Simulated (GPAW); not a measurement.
**Optical spectrum of CdTe, level by level**

How far do the settings move the optical read-outs of CdTe? The cell comes from an older database entry, whose edges can differ from later determinations, mostly by under a per cent.

Calculated with GPAW 26.7.0; DFT, LDA, plane-wave PAW (GPAW data sets), scalar-relativistic, RPA, optical limit.

The database entry behind the starting cell differs from later determinations by our own check (an axis about 1.1 % short against later determinations), so it need not match the best structure at ambient conditions.

### 1. Set-up

Symmetry: F-43m, No. 216, cubic system. The conventional cell has a = 6.410 Å, b = 6.410 Å, c = 6.410 Å, α = 90.00°, β = 90.00°, γ = 90.00°. Nearest to Te lie 4 Cd at 2.78 Å. Cd has 4 Te at 2.78 Å nearest. Farther neighbours and most contacts between anions are not listed.

Structure file:

```cif
data_structure
_symmetry_space_group_name_H-M 'F-43m'
_symmetry_Int_Tables_number 216
_cell_length_a 6.4100
_cell_length_b 6.4100
_cell_length_c 6.4100
_cell_angle_alpha 90.000
_cell_angle_beta 90.000
_cell_angle_gamma 90.000
_cell_volume 263.37
loop_
_atom_site_label
_atom_site_type_symbol
_atom_site_symmetry_multiplicity
_atom_site_Wyckoff_symbol
_atom_site_fract_x
_atom_site_fract_y
_atom_site_fract_z
_atom_site_occupancy
Te1 Te 4 c 0.25000 0.25000 0.25000 1
Cd1 Cd 4 a 0.00000 0.00000 0.00000 1
```

### 2. Bands for the response

The response needs many more empty bands than the density does.

This step: DFT, LDA, plane-wave PAW (GPAW data sets), scalar-relativistic, bands at fixed density (GPAW 26.7.0).

File nscf.py:

```python
from ase.dft.bandgap import bandgap
from gpaw import GPAW, FermiDirac

calc = GPAW('gs.gpw').fixed_density(kpts={'size': (12, 12, 12), 'gamma': True}, nbands=25, convergence={'bands': 19},
                                    occupations=FermiDirac(0.001), txt='nscf.txt')
print('gap (eV)', bandgap(calc, output=None)[0])
print('direct gap (eV)', bandgap(calc, direct=True, output=None)[0])
calc.write('full.gpw', mode='all')
```

Started as:

```sh
OMP_NUM_THREADS=1 python nscf.py
```

Numbers of over 12 decimals in the logs are rounded to 6 here.

What it wrote:

```text
Diagonalizing LCAO Hamiltonian
Converting LCAO to pw mode
convergence criteria:
- Maximum integral of absolute [eigenst]ate change: 4e-08 eV^2 / valence electron
maximum number of iterations: 150

SCF iterations
|iter     |      energy | eigst |  dens |
|iter:   1||             | +2.44 |       |
|iter:   2||             | +0.74 |       |
|iter:   3||             | -0.89 |       |
[...]
|iter:   7||             | -6.33 |       |
|iter:   8||             | -7.37 |       |
|iter:   9||             | -8.06c|       |
SCF steps: 9
  __  _  _
 | _ |_)|_||  |
 |__||  | ||/\| - 26.7.0

Versions:
  Python: 3.12.14
  ASE:    3.29.0
  Numpy:  2.5.5
  Scipy:  1.18.1
  Libxc:  7.0.0

Input parameters:
  mode=PW(ecut=450.000000),
  convergence={'bands': 19},
  gpts=array([24, 24, 24]),
  kpts=MonkhorstPack(size=(12, 12, 12), gamma=True),
  maxiter=150,
  nbands=25,
  occupations=Occupations(name='fermi-dirac', width=0.001, fixmagmom=False),
  parallel={},
  xc=XC(name='LDA')

--- standard output ---
gap (eV) 0.608016
direct gap (eV) 0.608016
```

Wall time 41 s (1 thread of Arm Neoverse V2, shared host); peak memory 0.21 GiB.

Read-outs, printed or worked out from the files:

- gap on the k-mesh: 0.6080 eV
- direct gap on the mesh: 0.6080 eV

### 3. Dielectric function, RPA

Local fields let the induced charge screen the field inside the cell, which as a rule lowers ε, most along directions where the density is uneven.

This step: DFT, LDA, plane-wave PAW (GPAW data sets), scalar-relativistic, RPA, optical limit (GPAW 26.7.0).

File df.py:

```python
from gpaw.response.df import DielectricFunction

df = DielectricFunction('full.gpw', frequencies={'type': 'nonlinear', 'domega0': 0.03, 'omega2': 8},
                        ecut=50,
                        eta=0.15,
                        nbands=19,
                        txt='df.txt')
for direction in ['x']:
    df.get_dielectric_function(xc='RPA', direction=direction, filename=f'df_{direction}.csv')
```

Started as:

```sh
OMP_NUM_THREADS=1 python df.py
```

What it wrote:

```text
Using integrator: PointIntegrator
NonLinearFrequencyDescriptor(from 0.000 to 26.774 eV, 375 points)
Nonperiodic BCs:  [False False False]
Using integrator: PointIntegrator
NonLinearFrequencyDescriptor(from 0.000 to 26.774 eV, 375 points)
Nonperiodic BCs:  [False False False]

Calculating chi0 body with:
    Ground state adapter containing:
    Number of spins: 1
    Number of kpoints: 1728
    Number of irreducible kpoints: 72
    Number of completely occupied states: 9
    Number of partially occupied states: 9

    Linear response parametrization:
    q_c: [0.0, 0.0, 0.0]
[...]
Calculating chi0 optical extensions with:
    Ground state adapter containing:
    Number of spins: 1
    Number of kpoints: 1728
    Number of irreducible kpoints: 72
    Number of completely occupied states: 9
    Number of partially occupied states: 9

    Linear response parametrization:
    Number of frequency points: 375
    Planewave cutoff: 50.0
    Number of bands: 19
    Number of planewaves: 59
    Broadening (eta): 0.15
Integrating chi0 head and wings.

Symmetries of q_c:
    Direct symmetries (Uq -> q): 24
    Indirect symmetries (TUq -> q): 24
In total 48 allowed symmetries.

72 groups of equivalent kpoints. 95.833333% reduction.

Integral kind: spectral function wings
```

The job ended after 7.7 s (1 thread; peak memory 0.28 GiB).

Read-outs, printed or worked out from the files:

```
electronic dielectric constant ε∞, mean over x, y and z (by symmetry where fewer were run) : 9.467
```

Sum at mesh points, not converged in k; values under the direct gap are tails of Lorentzian lines. The Im ε, E ∥ x by photon energy; read off at these points:

photon energy (eV), Im ε, E ∥ x and a bar:
```
    0.000        0.0 
    0.250        0.4 #
    0.500        1.8 ####
    0.619        2.7 ######
    0.750        1.6 ####
    1.000        1.0 ##
    1.250        2.5 ######
    1.500        2.0 #####
    1.750        2.7 ######
    2.000        3.2 #######
    2.250        4.8 ###########
    2.500        6.4 ###############
    2.750        6.5 ###############
    3.000        8.1 ###################
    3.250        6.7 ################
    3.500        6.2 ##############
    3.750        6.4 ###############
    4.000        6.4 ###############
    4.250        9.8 #######################
    4.425       12.9 ##############################
    4.500       11.8 ############################
    4.750       10.3 ########################
    4.840       10.7 #########################
    5.000        8.7 ####################
    5.250        5.4 #############
    5.500        5.3 ############
    5.750        5.9 ##############
    6.000        6.9 ################
    6.250        5.7 #############
    6.500        4.5 ##########
    6.750        4.2 ##########
    7.000        3.7 #########
    7.250        3.4 ########
    7.500        3.0 #######
    7.750        2.8 #######
    8.000        2.1 #####
    8.250        2.2 #####
    8.500        1.8 ####
    8.750        1.5 ####
    9.000        1.5 ####
    9.250        1.5 ###
    9.500        1.4 ###
    9.750        1.4 ###
   10.000        1.1 ###
   10.250        1.0 ##
   10.500        1.1 ###
```

The most distinct maxima of the Im ε, E ∥ x lie at 0.62, 2.98, 4.42 and 6.02 eV, the highest at 4.42 eV. 

### 4. Bootstrap kernel with scissors of 1 eV

A long-range kernel whose strength is iterated with ε.

This step: DFT, LDA, plane-wave PAW (GPAW data sets), scalar-relativistic, linear-response TDDFT with the bootstrap kernel, optical limit (GPAW 26.7.0).

Changes to df.py since step 3:

```diff
@@ -6,4 +6,5 @@
                         nbands=19,
+                        eshift=1,
                         txt='df.txt')
 for direction in ['x']:
-    df.get_dielectric_function(xc='RPA', direction=direction, filename=f'df_{direction}.csv')
+    df.get_dielectric_function(xc='Bootstrap', direction=direction, filename=f'df_{direction}.csv')
```

Started as:

```sh
OMP_NUM_THREADS=1 python df.py
```

What it wrote:

```text
Using integrator: PointIntegrator
NonLinearFrequencyDescriptor(from 0.000 to 26.774 eV, 375 points)
Nonperiodic BCs:  [False False False]
Using integrator: PointIntegrator
NonLinearFrequencyDescriptor(from 0.000 to 26.774 eV, 375 points)
Nonperiodic BCs:  [False False False]

Calculating chi0 body with:
    Ground state adapter containing:
    Number of spins: 1
    Number of kpoints: 1728
    Number of irreducible kpoints: 72
    Number of completely occupied states: 9
    Number of partially occupied states: 9

    Linear response parametrization:
    q_c: [0.0, 0.0, 0.0]
[...]
Calculating chi0 optical extensions with:
    Ground state adapter containing:
    Number of spins: 1
    Number of kpoints: 1728
    Number of irreducible kpoints: 72
    Number of completely occupied states: 9
    Number of partially occupied states: 9

    Linear response parametrization:
    Number of frequency points: 375
    Planewave cutoff: 50.0
    Number of bands: 19
    Number of planewaves: 59
    Broadening (eta): 0.15
Integrating chi0 head and wings.

Symmetries of q_c:
    Direct symmetries (Uq -> q): 24
    Indirect symmetries (TUq -> q): 24
In total 48 allowed symmetries.

72 groups of equivalent kpoints. 95.833333% reduction.

Integral kind: spectral function wings
```

Run time: 7.7 s. Hardware: 1 thread; peak memory 0.28 GiB.

This step gave:

```
electronic dielectric constant ε∞, mean over x, y and z (by symmetry where fewer were run) : 7.973
main peak of Im epsilon, first axis                                                        : 5.366 eV
```

The Im ε has structure finer than the step of the table below, so its rows give means over 0.25 eV, whole bins alone (the curve runs from 0 to 10.6 eV). Peaks (eV: height): base run 0.619: 2.68, 2.978: 8.19, 4.425: 12.9, 6.021: 6.89; bootstrap kernel with scissors of 1 eV 1.591: 3.60, 3.893: 10.00, 5.367: 14.0, 6.985: 6.48.

The runs together. Im ε against photon energy; means over each step:

```tsv
photon energy (eV)	base run	bootstrap kernel with scissors of 1 eV
0.25	0.414	0.0475
0.50	1.81	0.103
0.75	1.74	0.183
1.00	1.09	0.332
1.25	2.35	0.763
1.50	2.12	2.57
1.75	2.65	2.31
2.00	3.18	1.52
2.25	4.95	3.20
2.50	6.36	2.86
2.75	6.64	3.63
3.00	7.83	4.42
3.25	6.66	7.04
3.50	6.34	8.27
3.75	6.46	8.64
4.00	6.57	9.33
4.25	9.85	7.74
4.50	11.6	7.43
4.75	10.2	7.55
5.00	8.72	7.90
5.25	5.57	12.0
5.50	5.29	11.7
5.75	5.97	9.88
6.00	6.73	7.72
6.25	5.75	5.08
6.50	4.55	5.10
6.75	4.18	5.82
7.00	3.74	6.30
7.25	3.36	5.20
7.50	3.05	4.10
7.75	2.77	3.82
8.00	2.15	3.42
8.25	2.18	3.08
8.50	1.81	2.81
8.75	1.53	2.54
9.00	1.52	2.00
9.25	1.47	2.03
9.50	1.38	1.69
9.75	1.35	1.44
10.00	1.09	1.45
10.25	0.986	1.41
```

ε∞ goes from 9.47 to 7.97, at about the same cost with the bands' step included (this step alone took 7.7 s, against 7.7 s). Kernel and scissors change together here, so their effects are mixed.

### 5. Broadening, 0.5 eV

Only the lines' width or shape changes, not the transitions.

This step: DFT, LDA, plane-wave PAW (GPAW data sets), scalar-relativistic, RPA, optical limit (GPAW 26.7.0).

File df.py:

```python
from gpaw.response.df import DielectricFunction

df = DielectricFunction('full.gpw', frequencies={'type': 'nonlinear', 'domega0': 0.03, 'omega2': 8},
                        ecut=50,
                        eta=0.5,
                        nbands=19,
                        txt='df.txt')
for direction in ['x']:
    df.get_dielectric_function(xc='RPA', direction=direction, filename=f'df_{direction}.csv')
```

Started as:

```sh
OMP_NUM_THREADS=1 python df.py
```

What it wrote:

```text
Using integrator: PointIntegrator
NonLinearFrequencyDescriptor(from 0.000 to 26.774 eV, 375 points)
Nonperiodic BCs:  [False False False]
Using integrator: PointIntegrator
NonLinearFrequencyDescriptor(from 0.000 to 26.774 eV, 375 points)
Nonperiodic BCs:  [False False False]

Calculating chi0 body with:
    Ground state adapter containing:
    Number of spins: 1
    Number of kpoints: 1728
    Number of irreducible kpoints: 72
    Number of completely occupied states: 9
    Number of partially occupied states: 9

    Linear response parametrization:
    q_c: [0.0, 0.0, 0.0]
[...]
Calculating chi0 optical extensions with:
    Ground state adapter containing:
    Number of spins: 1
    Number of kpoints: 1728
    Number of irreducible kpoints: 72
    Number of completely occupied states: 9
    Number of partially occupied states: 9

    Linear response parametrization:
    Number of frequency points: 375
    Planewave cutoff: 50.0
    Number of bands: 19
    Number of planewaves: 59
    Broadening (eta): 0.5
Integrating chi0 head and wings.

Symmetries of q_c:
    Direct symmetries (Uq -> q): 24
    Indirect symmetries (TUq -> q): 24
In total 48 allowed symmetries.

72 groups of equivalent kpoints. 95.833333% reduction.

Integral kind: spectral function wings
```

Elapsed: 7.7 s, on 1 thread; peak memory 0.28 GiB.

Read-outs, printed or worked out from the files:

```
electronic dielectric constant ε∞, mean over x, y and z (by symmetry where fewer were run) : 8.837
```

The Im ε has structure finer than the step of the table below, so its rows give means over 0.5 eV, whole bins alone (the curve runs from 0 to 10.6 eV). Peaks (eV: height): base run 0.62: 2.68, 2.98: 8.19, 4.42: 12.9, 6.02: 6.89; broadening, 0.5 eV 4.52: 8.27.

The runs together. Im ε against photon energy; means over each step:

```tsv
photon energy (eV)	base run	broadening, 0.5 eV
0.5	1.60	1.01
1.0	1.35	1.65
1.5	2.36	2.42
2.0	3.30	3.56
2.5	6.17	5.10
3.0	7.40	6.02
3.5	6.45	6.24
4.0	6.98	7.02
4.5	11.1	8.14
5.0	8.50	7.21
5.5	5.37	5.86
6.0	6.42	5.44
6.5	4.70	4.59
7.0	3.77	3.73
7.5	3.08	3.06
8.0	2.27	2.46
8.5	1.84	2.00
9.0	1.51	1.68
9.5	1.40	1.47
10.0	1.12	1.27
```

ε∞ goes from 9.47 to 8.84, at about the same cost with the bands' step included (this step alone took 7.7 s, against 7.7 s).

### 6. A changed input

In this try the input is made faulty on purpose, to show what that does.

File df.py:

```python
from gpaw.response.df import DielectricFunction

df = DielectricFunction('full.gpw', frequencies={'type': 'nonlinear', 'domega0': 0.03, 'omega2': 8},
                        ecut=50,
                        eta=0.15,
                        nbands=19,
                        txt='df.txt')
for direction in ['w']:
    df.get_dielectric_function(xc='RPA', direction=direction, filename=f'df_{direction}.csv')
```

Started as:

```sh
OMP_NUM_THREADS=1 python df.py
```

What it wrote:

```text
Using integrator: PointIntegrator
NonLinearFrequencyDescriptor(from 0.000 to 26.774 eV, 375 points)
Nonperiodic BCs:  [False False False]
Using integrator: PointIntegrator
NonLinearFrequencyDescriptor(from 0.000 to 26.774 eV, 375 points)
Nonperiodic BCs:  [False False False]

Calculating chi0 body with:
    Ground state adapter containing:
    Number of spins: 1
    Number of kpoints: 1728
    Number of irreducible kpoints: 72
    Number of completely occupied states: 9
    Number of partially occupied states: 9

    Linear response parametrization:
    q_c: [0.0, 0.0, 0.0]
    Number of frequency points: 375
    Planewave cutoff: 50.0
    Number of bands: 19
    Number of planewaves: 59
    Broadening (eta): 0.15

Integrating chi0 body.

Symmetries of q_c:
    Direct symmetries (Uq -> q): 24
    Indirect symmetries (TUq -> q): 24
In total 48 allowed symmetries.

72 groups of equivalent kpoints. 95.833333% reduction.

Integral kind: spectral function

Calculating chi0 optical extensions with:
    Ground state adapter containing:
    Number of spins: 1
    Number of kpoints: 1728
    Number of irreducible kpoints: 72
    Number of completely occupied states: 9
    Number of partially occupied states: 9

    Linear response parametrization:
    Number of frequency points: 375
    Planewave cutoff: 50.0
    Number of bands: 19
    Number of planewaves: 59
    Broadening (eta): 0.15
Integrating chi0 head and wings.

Symmetries of q_c:
    Direct symmetries (Uq -> q): 24
    Indirect symmetries (TUq -> q): 24
In total 48 allowed symmetries.

72 groups of equivalent kpoints. 95.833333% reduction.

Integral kind: spectral function wings

--- standard output ---
[traceback left out]
KeyError: 'w'
```

The job ended after 7.6 s (1 thread; peak memory 0.28 GiB).

The run ended with an error.

The fault put into the input: a direction that is no axis.

The cure is to go back to the base run's input.

### 7. Fewer bands

Transitions reach only as high as the empty bands summed, and the bands left out also lower the static response.

Changes to df.py since step 6:

```diff
@@ -5,5 +5,5 @@
                         eta=0.15,
-                        nbands=19,
+                        nbands=12,
                         txt='df.txt')
-for direction in ['w']:
+for direction in ['x']:
     df.get_dielectric_function(xc='RPA', direction=direction, filename=f'df_{direction}.csv')
```

Started as:

```sh
OMP_NUM_THREADS=1 python df.py
```

What it wrote:

```text
Using integrator: PointIntegrator
NonLinearFrequencyDescriptor(from 0.000 to 20.311 eV, 331 points)
Nonperiodic BCs:  [False False False]
Using integrator: PointIntegrator
NonLinearFrequencyDescriptor(from 0.000 to 20.311 eV, 331 points)
Nonperiodic BCs:  [False False False]

Calculating chi0 body with:
    Ground state adapter containing:
    Number of spins: 1
    Number of kpoints: 1728
    Number of irreducible kpoints: 72
    Number of completely occupied states: 9
    Number of partially occupied states: 9

    Linear response parametrization:
    q_c: [0.0, 0.0, 0.0]
[...]
Calculating chi0 optical extensions with:
    Ground state adapter containing:
    Number of spins: 1
    Number of kpoints: 1728
    Number of irreducible kpoints: 72
    Number of completely occupied states: 9
    Number of partially occupied states: 9

    Linear response parametrization:
    Number of frequency points: 331
    Planewave cutoff: 50.0
    Number of bands: 12
    Number of planewaves: 59
    Broadening (eta): 0.15
Integrating chi0 head and wings.

Symmetries of q_c:
    Direct symmetries (Uq -> q): 24
    Indirect symmetries (TUq -> q): 24
In total 48 allowed symmetries.

72 groups of equivalent kpoints. 95.833333% reduction.

Integral kind: spectral function wings
```

Wall time 5.1 s (1 thread); peak memory 0.27 GiB.

Numbers from this step:

* electronic dielectric constant ε∞, mean over x, y and z (by symmetry where fewer were run): 9.186

The runs together. Table of Im ε by photon energy; read off at these points:

```tsv
photon energy (eV)	base run	fewer bands
0.00	0	0
0.50	1.80	1.79
0.62	2.68	2.67
1.00	1.01	1.00
1.50	1.96	1.94
2.00	3.20	3.17
2.50	6.41	6.36
3.00	8.10	8.04
3.50	6.23	-
4.00	6.40	-
4.42	12.9	-
4.50	11.8	-
4.84	10.7	-
5.00	8.75	-
5.50	5.27	-
6.00	6.87	-
6.50	4.46	-
7.00	3.72	-
7.50	3.01	-
8.00	2.10	-
8.50	1.80	-
9.00	1.53	-
9.50	1.36	-
10.00	1.08	-
10.50	1.08	-
```

ε∞ goes from 9.47 to 9.19, at about the same cost with the bands' step included (this step alone took 5.1 s, against 7.7 s).

### 8. Runs side by side

Missteps, static runs and runs along another axis are left out of this table.

Times include the step that made the bands; memory is that of the last step alone.

Times are for 1 thread of Arm Neoverse V2, shared host. The runs compared:

```tsv
no.	run	electronic dielectric constant ε∞, mean over x, y and z (by symmetry where fewer were run)	time	memory (GiB)
1	dielectric function, RPA	9.467	49 s	0.28
2	bootstrap kernel with scissors of 1 eV	7.973	49 s	0.28
3	broadening, 0.5 eV	8.837	49 s	0.28
4	fewer bands	9.186	47 s	0.27
```

### 9. Summary of results

| Item | Value |
| --- | --- |
| electronic dielectric constant ε∞, mean over x, y and z (by symmetry where fewer were run) (RPA) | 9.47 |

**Reading.** ε∞, missteps apart, moves most in “bootstrap kernel with scissors of 1 eV” (-16 %), “broadening, 0.5 eV” (-7 %) and “fewer bands” (-3 %). On the mesh the gap is 0.61 eV and the least direct gap 0.61 eV. Across the runs of step 8 the electronic dielectric constant ε∞, mean over x, y and z (by symmetry where fewer were run) runs from 7.97 (bootstrap kernel with scissors of 1 eV) to 9.47 (dielectric function, RPA). In the base spectrum excitons and phonon-assisted transitions are missing; LDA gaps are as a rule too small, which pulls the onset down and ε∞ up. Long-range and bootstrap kernels model the attraction of electron and hole only roughly. Spin-orbit coupling is left out although heavy atoms are present. The curves end at 11 eV, about where the summed bands run out. In this version of GPAW the matrix elements of the optical limit are incomplete, which can lower ε − 1 by up to a tenth where first-row anions or d states rule, and shift it by more in d metals. In the base run the sum runs over mesh points 0.14 Å⁻¹ apart with no interpolation, so peaks are partly noise of the mesh; over so small a direct gap single mesh points weigh heavily, so ε∞, n and their changes from run to run can be far off. Besides steps told in other documents, this task had 2 runs with a known fault of program or setting; those not told in a step above aren't shown.

[Machine, clock and banner lines and Python warnings are left out of the logs.]

[Logs are printed without paths, hosts, clocks, repeated set-up lines and the standing remarks that a program may print on its own settings, such as how far it seeks lower states.]

[Hosts, paths, dates, database ids (printed as entryN), source tags and the programs' standing remarks are cut or masked in the printed files.]
